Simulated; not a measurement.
# Collinear magnetic orders of Mn3GaC

Wanted: the moments of Mn3GaC and the energy of each order that was tried.

Calculated with an electronic-structure code; PBEsol; plane-wave spin-polarised DFT, collinear, default PAW files, self-consistent single point.

**1. The starting structure**

The structure is cubic, space group Pm-3m (No. 221). Conventional cell: a = 3.896 Å, b = 3.896 Å, c = 3.896 Å, α = 90.00°, β = 90.00°, γ = 90.00°. Mn has 2 C at 1.95 Å and 8 Mn at 2.75 Å and 4 Ga at 2.75 Å nearest. Ga has 12 Mn at 2.75 Å nearest. Nearest to C lie 6 Mn at 1.95 Å. Farther neighbours are not listed.

**2. Run 1 (ferro +++)**

The density is converged from the given moments; the state reached depends on that start.

All moments start parallel, the simplest order.

input.yaml reads:

```yaml
crystal:
  lattice:
    - [3.896, 0.0, 0.0]
    - [0.0, 3.896, 0.0]
    - [0.0, 0.0, 3.896]
  atoms:
    - { symbol: Mn, position: [0.0, 0.5, 0.5], spin: 3.5 }
    - { symbol: Mn, position: [0.5, 0.0, 0.5], spin: 3.5 }
    - { symbol: Mn, position: [0.5, 0.5, 0.0], spin: 3.5 }
    - { symbol: Ga, position: [0.0, 0.0, 0.0] }
    - { symbol: C, position: [0.5, 0.5, 0.5] }
magnetization:
  spin_polarized: true
kpoints:
  mp_grid: { grid: [10, 10, 10] }
hamiltonian:
  xc: pbesol
scf:
  occupations: { method: fermi_dirac, width: 0.15 }
  lower_state_search: "off"
checkpoint:
  write: ground.run
  compress: false
  write_wavefunctions: false
  write_every: 100000
```

Command:

```sh
$ dft run input.yaml --threads 8 --pin off --max-ram 15360MiB --backend cpu --events-out ev --progress --plain --runs-dir out
```

Numbers of over 12 decimals in the logs are rounded to 6 here.

The program printed:

```text
band count auto-derived: 45 (N_el = 62.0; filled up to band 31; 44 by the electrons, moments and atoms)
Engine: dft, aarch64-unknown-linux-gnu
Pseudopotentials: kind: paw
Pseudopotential: Mn, paw, valence charge 15, recommended cutoff 420 eV (normal), Mn.paw
Pseudopotential: Ga, paw, valence charge 13, recommended cutoff 420 eV (normal), Ga.paw
Pseudopotential: C, paw, valence charge 4, recommended cutoff 420 eV (normal), C.paw
Functional definition: PBEsol
  exchange = pbesol_x
  correlation = pbesol_c
Crystal: 5 atoms, lattice volume = 59.137 Å³
Basis set: ecut = 420 eV, 1189 PW (Γ)
Bands: 45, of which v1, the nominal top of the filled ones, is band 31 counted from 1 (30 counted from 0)
Symmetry: 48 space group operations
Space group: Pm-3m (ITA 221), of the structure as read, at distance tolerance 3.9e-5 Å
Magnetic group: BNS 221.92 (UNI 1594), of the structure as read, at distance tolerance 3.9e-5 Å
k-points: 56 of 1000
Non-local potential: Mn, projectors of the file, l = 0: 3, l = 1: 2, l = 2: 3, l = 3: 1
Non-local potential: Ga, projectors of the file, l = 0: 2, l = 1: 2, l = 2: 3, l = 3: 1
Non-local potential: C, projectors of the file, l = 0: 2, l = 1: 2, l = 2: 1
PAW form: soft (Blöchl's): semilocal exchange-correlation on the pseudo side does not see the compensation charge
PAW frozen core: Mn, regenerated for the run's functional, and the local potential with it (the file was generated under x = pbe(κ = 0.804, μ = 0.219515), c = pbe(β = 0.066725))
PAW frozen core: Ga, regenerated for the run's functional, and the local potential with it (the file was generated under x = pbe(κ = 0.804, μ = 0.219515), c = pbe(β = 0.066725))
PAW frozen core: C, regenerated for the run's functional, and the local potential with it (the file was generated under x = pbe(κ = 0.804, μ = 0.219515), c = pbe(β = 0.066725))
PAW one-centre angular grid: Mn, 590 points (default); XC on 64 Gauss nodes
PAW one-centre angular grid: Ga, 590 points (default); XC on 64 Gauss nodes
PAW one-centre angular grid: C, 110 points (default); XC on 64 Gauss nodes
Initial density: superposition of atomic densities (chi_scale 0.1, normalization cell, long waves kept (reshape's long-wave potential 0.01 eV rms))
Starting moments: Σ|m| = 10.5 μB on 3 of 5 sites
Initial wavefunctions: pseudopotential atomic-orbital guess
Functional: x = pbesol(κ = 0.804, μ = 0.123457), c = pbesol(β = 0.046)
SCF iter   1: F=—  HF=-15597.115272 eV  |F-HF|=—  |Δ(HF+E_count)|=         —  Δρ=5.07e-2 (↑4.38e-2 ↓5.07e-2)  dr2=3.77e0  dr2_m=7.72e-1  M=8.216 μB ∫|m|=8.822 μB  β_m=0.30  ethr=3.10e-3  ⟨swp⟩=5.8  Hψ=17048  notcnv=0  defer=10
preconditioner: auto → Kerker (q_TF=auto, 2.750 Å⁻¹)  [metal: Δε(μ)=0.015 eV  Ē_g=11.207 eV  σ=0.150 eV  W_gap=0.02  n_scr=18 (ndim 8)  ℏωp=29.8 eV  f_vac=0.000  D(μ)=4.22/eV (n_scr^D=32)]
spin=Collinear: Kerker preconditioning applied to the charge; magnetization (m = ρ↑ − ρ↓) channel mixes plain (no charge-response kernel on spin).
SCF iter   2: F=—  HF=-15596.707506 eV  |F-HF|=—  |Δ(HF+E_count)|=   4.08e-1  Δρ=4.55e-2 (↑3.99e-2 ↓4.55e-2)  dr2=1.78e0  dr2_m=7.97e-1  M=8.077 μB ∫|m|=8.766 μB  β_m=0.30  ethr=3.10e-3  ⟨swp⟩=2.0  Hψ=6977  notcnv=0  defer=163
Mixer restart at iter 2: flushing history
spin-set hold released at iteration 2 (the charge has settled, or the pull on large starting moments outlasts its swing): the magnetisation degrees of freedom join the quasi-Newton model from the next iteration; the mixer history was flushed
SCF iter   3: F=—  HF=-15596.620768 eV  |F-HF|=—  |Δ(HF+E_count)|=   8.67e-2  Δρ=3.88e-2 (↑3.55e-2 ↓3.88e-2)  dr2=8.88e-1  dr2_m=6.58e-1  M=7.747 μB ∫|m|=8.496 μB  β_m=0.46  ethr=2.88e-3  ⟨swp⟩=2.1  Hψ=5888  notcnv=0  defer=163
SCF iter   4: F=—  HF=-15596.688628 eV  |F-HF|=—  |Δ(HF+E_count)|=   6.79e-2  Δρ=2.23e-2 (↑2.23e-2 ↓2.15e-2)  dr2=8.62e-2  dr2_m=2.51e-1  M=6.708 μB ∫|m|=7.574 μB  β_m=0.82  ethr=1.43e-3  ⟨swp⟩=2.0  Hψ=6913  notcnv=0  defer=160
SCF iter   5: F=—  HF=-15596.835944 eV  |F-HF|=—  |Δ(HF+E_count)|=   1.47e-1  Δρ=9.24e-3 (↑9.24e-3 ↓5.40e-3)  dr2=6.27e-2  dr2_m=1.65e-2  M=5.535 μB ∫|m|=6.332 μB  β_m=0.75  ethr=1.39e-4  ⟨swp⟩=2.0  Hψ=8975  notcnv=0  defer=158
SCF iter   6: F=—  HF=-15596.805565 eV  |F-HF|=—  |Δ(HF+E_count)|=   3.04e-2  Δρ=4.16e-3 (↑2.49e-3 ↓4.16e-3)  dr2=9.13e-3  dr2_m=3.60e-3  M=5.445 μB ∫|m|=6.203 μB  β_m=0.80  ethr=1.01e-4  ⟨swp⟩=2.0  Hψ=9366  notcnv=0  defer=157
SCF iter   7: F=—  HF=-15596.806212 eV  |F-HF|=—  |Δ(HF+E_count)|=   6.47e-4  Δρ=4.46e-3 (↑4.46e-3 ↓1.14e-3)  dr2=7.36e-3  dr2_m=3.85e-3  M=5.352 μB ∫|m|=6.064 μB  β_m=0.72  ethr=1.47e-5  ⟨swp⟩=2.0  Hψ=9269  notcnv=0  defer=157
SCF iter   8: F=—  HF=-15596.806166 eV  |F-HF|=—  |Δ(HF+E_count)|=   4.68e-5  Δρ=1.37e-3 (↑7.42e-4 ↓1.37e-3)  dr2=1.81e-3  dr2_m=1.40e-4  M=5.264 μB ∫|m|=5.947 μB  β_m=0.80  ethr=1.19e-5  ⟨swp⟩=2.0  Hψ=8216  notcnv=0  defer=157
SCF iter   9: F=—  HF=-15596.806119 eV  |F-HF|=—  |Δ(HF+E_count)|=   4.61e-5  Δρ=4.90e-4 (↑2.62e-4 ↓4.90e-4)  dr2=2.09e-4  dr2_m=2.45e-5  M=5.212 μB ∫|m|=5.885 μB  β_m=0.90  ethr=2.92e-6  ⟨swp⟩=1.7  Hψ=5967  notcnv=0  defer=157
SCF iter  10: F=—  HF=-15596.806126 eV  |F-HF|=—  |Δ(HF+E_count)|=   6.22e-6  Δρ=2.11e-4 (↑2.11e-4 ↓8.57e-5)  dr2=4.29e-5  dr2_m=3.98e-6  M=5.182 μB ∫|m|=5.849 μB  β_m=0.95  ethr=3.37e-7  ⟨swp⟩=2.9  Hψ=8218  notcnv=0  defer=157
SCF iter  11: F=—  HF=-15596.806117 eV  |F-HF|=—  |Δ(HF+E_count)|=   8.45e-6  Δρ=4.72e-5 (↑4.72e-5 ↓3.75e-5)  dr2=2.92e-6  dr2_m=8.65e-8  M=5.178 μB ∫|m|=5.845 μB  β_m=0.86  ethr=6.92e-8  ⟨swp⟩=1.5  Hψ=5128  notcnv=0  defer=157
SCF iter  12: F=—  HF=-15596.806117 eV  |F-HF|=—  |Δ(HF+E_count)|=   7.31e-7  Δρ=1.85e-5 (↑1.85e-5 ↓6.10e-6)  dr2=1.34e-7  dr2_m=5.27e-8  M=5.178 μB ∫|m|=5.845 μB  β_m=0.93  ethr=4.72e-9  ⟨swp⟩=2.2  Hψ=6314  notcnv=0  defer=157
SCF iter  13: F=-15596.806117 eV  HF=-15596.806117 eV  |F-HF|=6.31e-9  |Δ(HF+E_count)|=   3.12e-8  Δρ=4.35e-6 (↑4.35e-6 ↓1.97e-6)  dr2=9.89e-9  dr2_m=2.84e-9  M=5.179 μB ∫|m|=5.846 μB  ethr=1.61e-10  ⟨swp⟩=2.6  Hψ=9433  notcnv=0
SCF 1 converged in 13 iterations: F = -15596.806117 eV  dr2 = 9.89e-9
  greatest PAW one-centre occupation: 1.000 electrons in one spin orbital (limit 2), on the Mn atom at site 1 (counted from 0), in its partial waves of l = 1
SCF converged after 13 iterations
Magnetization: 5.1789 μB (33.5894 up, 28.4106 down)
Absolute magnetization: 5.8368 μB (∫|ρ↑−ρ↓|, with the PAW one-centre terms)
Spin contamination: 0.0943 ħ² per cell (⟨S²⟩ above its minimum at these occupations)
Per-site moments (μB) at R_I (Å): [(1.582998, 0.80355), (1.582998, 0.80355), (1.582998, 0.80355), (-0.104692, 1.136391), (-0.141481, 0.80355)]
Free energy (F): -15596.806117 eV
Harris-Foulkes:  -15596.806117 eV  (|F-HF|=6.31e-9)
Internal energy: -15596.434806 eV  (E = F + TS)
E sigma→0 (E₀):  -15596.620461 eV
Entropy (-TS):   -0.371311 eV (-74.262 meV/atom)
Fermi energy:    15.306575 eV
--- Per-component energies (eV) ---
  E_band       = -629.835347
  E_kinetic    = 1124.565231
  E_local      = -7231.156044  (includes V_loc(G=0)·N_el)
  E_nonlocal   = 1178.474109
  E_hartree    = 3081.676342
  E_xc         = -456.899439
  E_vxc        = -555.562245  (∫ρ·V_xc dr)
  E_paw        = -5854.485589  (= ΣΔE_a)
  E_vpaw       = -1309.502961  (= ΣTr[D̂ρ^β])
  E_aug_tail   = -0.000083  (compensation charges beyond the density's cutoff)
  E_ewald      = -7440.002362
  E_core_change = 1.393029  (= ΣΔE_core)
  E_smearing   = -0.371311  (= −TS)
  E_closure    = -0.000000  (closes the sum)
  Σ components = -15596.806117   (vs F -15596.806117, Δ=0.00e0)
```

Run time: 3.2 s. Hardware: 8 threads of Arm Neoverse V2, shared host; peak memory 0.56 GiB; 17 s of CPU time.

Reading the cycles: dr2 is the Hartree energy of the density residual (eV), the measure of convergence; HF is the Harris–Foulkes estimate of the energy, which meets the free energy F at convergence.

Site moment by atom:

```
atom  site moment (μB)
 Mn1              1.58
 Mn2              1.58
 Mn3              1.58
 Ga4             -0.10
  C5             -0.14
```

The run ends ferromagnetic, with moments up to 1.58 μB.

**3. Start 2: antiferro q=(0,0,1/2) +−+−+−**

Wavevectors q are in fractions of the reciprocal vectors of the first cell as typed.

Now an order with opposed moments, at the same cutoff and smearing.

The cell is doubled to 10 atoms to hold this order.

input.yaml, the sections that differ from step 2:

```yaml
crystal:
  lattice:
    - [3.896, 0.0, 0.0]
    - [0.0, 3.896, 0.0]
    - [0.0, 0.0, 7.792]
  atoms:
    - { symbol: Mn, position: [0.0, 0.5, 0.25], spin: 3.5 }
    - { symbol: Mn, position: [0.0, 0.5, 0.75], spin: -3.5 }
    - { symbol: Mn, position: [0.5, 0.0, 0.25], spin: 3.5 }
    - { symbol: Mn, position: [0.5, 0.0, 0.75], spin: -3.5 }
    - { symbol: Mn, position: [0.5, 0.5, 0.0], spin: 3.5 }
    - { symbol: Mn, position: [0.5, 0.5, 0.5], spin: -3.5 }
    - { symbol: Ga, position: [0.0, 0.0, 0.0] }
    - { symbol: Ga, position: [0.0, 0.0, 0.5] }
    - { symbol: C, position: [0.5, 0.5, 0.25] }
    - { symbol: C, position: [0.5, 0.5, 0.75] }
kpoints:
  mp_grid: { grid: [10, 10, 5] }
# magnetization, hamiltonian, scf, checkpoint: as in step 2
```

The program printed:

```text
[...]
Crystal: 10 atoms, lattice volume = 118.273 Å³
Basis set: ecut = 420 eV, 2355 PW (Γ)
Bands: 88, of which v1, the nominal top of the filled ones, is band 62 counted from 1 (61 counted from 0)
Symmetry: 8 space group operations
[...]
k-points: 63 of 500 (time reversal used)
[...]
Starting moments: Σ|m| = 21 μB on 6 of 10 sites
Starting magnetic order: antiferromagnet; a translation exchanges its spin sublattices: spin-degenerate at every k-point
[...]
SCF iter   1: F=—  HF=-31194.406035 eV  |F-HF|=—  |Δ(HF+E_count)|=         —  Δρ=4.81e-2 (↑4.81e-2 ↓4.81e-2)  dr2=7.90e0  dr2_m=1.60e0  M=0.000 μB ∫|m|=17.586 μB  β_m=0.30  ethr=3.10e-3  ⟨swp⟩=4.7  Hψ=17481  notcnv=0  defer=176
[...]
SCF iter  18: F=-31193.538404 eV  HF=-31193.538404 eV  |F-HF|=8.46e-9  |Δ(HF+E_count)|=   1.06e-8  Δρ=1.72e-6 (↑1.72e-6 ↓1.72e-6)  dr2=1.17e-8  dr2_m=4.50e-10  M=0.000 μB ∫|m|=12.164 μB  ethr=8.06e-11  ⟨swp⟩=2.6  Hψ=9986  notcnv=0
SCF 1 converged in 18 iterations: F = -31193.538404 eV  dr2 = 1.17e-8
[...]
SCF converged after 18 iterations
Magnetization: 0.0000 μB (62.0000 up, 62.0000 down)
Absolute magnetization: 12.1646 μB (∫|ρ↑−ρ↓|, with the PAW one-centre terms)
[...]
Per-site moments (μB) at R_I (Å): [(1.633565, 0.80355), (-1.633565, 0.80355), (1.633565, 0.80355), (-1.633565, 0.80355), (1.715570, 0.80355), (-1.715570, 0.803550), (-0.029140, 1.136391), (0.029140, 1.136391), (-0.081857, 0.80355), (0.081857, 0.803550)]
Free energy (F): -31193.538404 eV
[...]
Internal energy: -31192.797474 eV  (E = F + TS)
E sigma→0 (E₀):  -31193.167939 eV
Entropy (-TS):   -0.740930 eV (-74.093 meV/atom)
Fermi energy:    15.293059 eV
[...]
```

It took 15 s on 8 threads; peak memory 1.2 GiB.

Site moment by atom:

```
atom  site moment (μB)
 Mn1              1.63
 Mn2             -1.63
 Mn3              1.63
 Mn4             -1.63
 Mn5              1.72
 Mn6             -1.72
 Ga7             -0.03
 Ga8              0.03
  C9             -0.08
 C10              0.08
```

The run ends antiferromagnetic, with moments up to 1.72 μB, 7.38 meV an atom above the first run in free energy.

**4. Order 3, typed as antiferro q=(0,0,1/2) +−−++−**

The density is converged from the given moments; the state reached depends on that start.

The cell is doubled to 10 atoms to hold this order.

input.yaml: that of step 3 with these lines changed.

```diff
@@ -8,4 +8,4 @@
     - { symbol: Mn, position: [0.0, 0.5, 0.75], spin: -3.5 }
-    - { symbol: Mn, position: [0.5, 0.0, 0.25], spin: 3.5 }
-    - { symbol: Mn, position: [0.5, 0.0, 0.75], spin: -3.5 }
+    - { symbol: Mn, position: [0.5, 0.0, 0.25], spin: -3.5 }
+    - { symbol: Mn, position: [0.5, 0.0, 0.75], spin: 3.5 }
     - { symbol: Mn, position: [0.5, 0.5, 0.0], spin: 3.5 }
```

The program printed:

```text
[...]
Crystal: 10 atoms, lattice volume = 118.273 Å³
Basis set: ecut = 420 eV, 2355 PW (Γ)
Bands: 88, of which v1, the nominal top of the filled ones, is band 62 counted from 1 (61 counted from 0)
Symmetry: 8 space group operations
[...]
k-points: 63 of 500 (time reversal used)
[...]
Starting moments: Σ|m| = 21 μB on 6 of 10 sites
[...]
Free energy (F): -31193.445222 eV
[...]
Internal energy: -31192.714563 eV  (E = F + TS)
E sigma→0 (E₀):  -31193.079892 eV
Entropy (-TS):   -0.730659 eV (-73.066 meV/atom)
Fermi energy:    15.289980 eV
[...]
[key lines of the parts left out:]
SCF converged after 18 iterations
Magnetization: 0.0000 μB (62.0000 up, 62.0000 down)
```

The job ended after 16 s (8 threads; peak memory 1.2 GiB; 2 min of CPU time).

Site moment by atom:

```
atom  site moment (μB)
 Mn1              1.85
 Mn2             -1.85
 Mn3             -1.85
 Mn4              1.85
 Mn5              1.28
 Mn6             -1.28
 Ga7             -0.03
 Ga8              0.03
  C9              0.00
 C10              0.00
```

The run ends antiferromagnetic, with moments up to 1.85 μB, 16.7 meV an atom above the first run in free energy.

**5. Order 4, typed as antiferro q=(0,1/2,1/2) +−+−+−**

The cell is doubled to 10 atoms to hold this order.

This run holds the same structure in another cell (b 3.896 → 7.792 Å, c 7.792 → 5.510 Å, α 90.0 → 45.0°).

input.yaml, the sections that differ from step 4:

```yaml
crystal:
  lattice:
    - [3.896, 0.0, 0.0]
    - [0.0, 7.792, 0.0]
    - [0.0, 3.896, 3.896]
  atoms:
    - { symbol: Mn, position: [0.0, 0.0, 0.5], spin: 3.5 }
    - { symbol: Mn, position: [0.0, 0.5, 0.5], spin: -3.5 }
    - { symbol: Mn, position: [0.5, 0.75, 0.5], spin: 3.5 }
    - { symbol: Mn, position: [0.5, 0.25, 0.5], spin: -3.5 }
    - { symbol: Mn, position: [0.5, 0.25, 0.0], spin: 3.5 }
    - { symbol: Mn, position: [0.5, 0.75, 0.0], spin: -3.5 }
    - { symbol: Ga, position: [0.0, 0.0, 0.0] }
    - { symbol: Ga, position: [0.0, 0.5, 0.0] }
    - { symbol: C, position: [0.5, 0.0, 0.5] }
    - { symbol: C, position: [0.5, 0.5, 0.5] }
kpoints:
  mp_grid: { grid: [10, 5, 10] }
# magnetization, hamiltonian, scf, checkpoint: as in step 4
```

The program printed:

```text
[...]
Crystal: 10 atoms, lattice volume = 118.273 Å³
Basis set: ecut = 420 eV, 2321 PW (Γ)
Bands: 88, of which v1, the nominal top of the filled ones, is band 62 counted from 1 (61 counted from 0)
Symmetry: 4 space group operations
[...]
k-points: 108 of 500 (time reversal used)
[...]
Starting moments: Σ|m| = 21 μB on 6 of 10 sites
[...]
Per-site moments (μB) at R_I (Å): [(1.991784, 0.80355), (-1.991784, 0.80355), (1.539751, 0.803550), (-1.539751, 0.803550), (1.539751, 0.80355), (-1.539751, 0.80355), (0.00259848, 1.136391), (-0.00259848, 1.136391), (-0.034815, 0.80355), (0.034815, 0.803550)]
Free energy (F): -31193.540640 eV
[...]
Internal energy: -31192.820601 eV  (E = F + TS)
E sigma→0 (E₀):  -31193.180621 eV
Entropy (-TS):   -0.720039 eV (-72.004 meV/atom)
Fermi energy:    15.287353 eV
[...]
[key lines of the parts left out:]
SCF converged after 17 iterations
Magnetization: 0.0000 μB (62.0000 up, 62.0000 down)
```

Elapsed: 27 s, on 8 threads; peak memory 1.6 GiB; 3.6 min of CPU time.

The run ends antiferromagnetic, with moments up to 1.99 μB, 7.16 meV an atom above the first run in free energy.

[end of part 1 of 2]

[Logs and program files are shortened in this print: banners, set-up blocks, solver, clock and traceback lines can be left out without a mark of their own.]

[Logs are printed without paths, hosts, clocks, repeated set-up lines and the standing remarks that a program may print on its own settings, such as how far it seeks lower states.]

[Hosts, paths, dates, database ids (printed as entryN), source tags and the programs' standing remarks are cut or masked in the printed files.]

[Where a cell is said to come from a database of computed structures, the database is the Materials Project.]
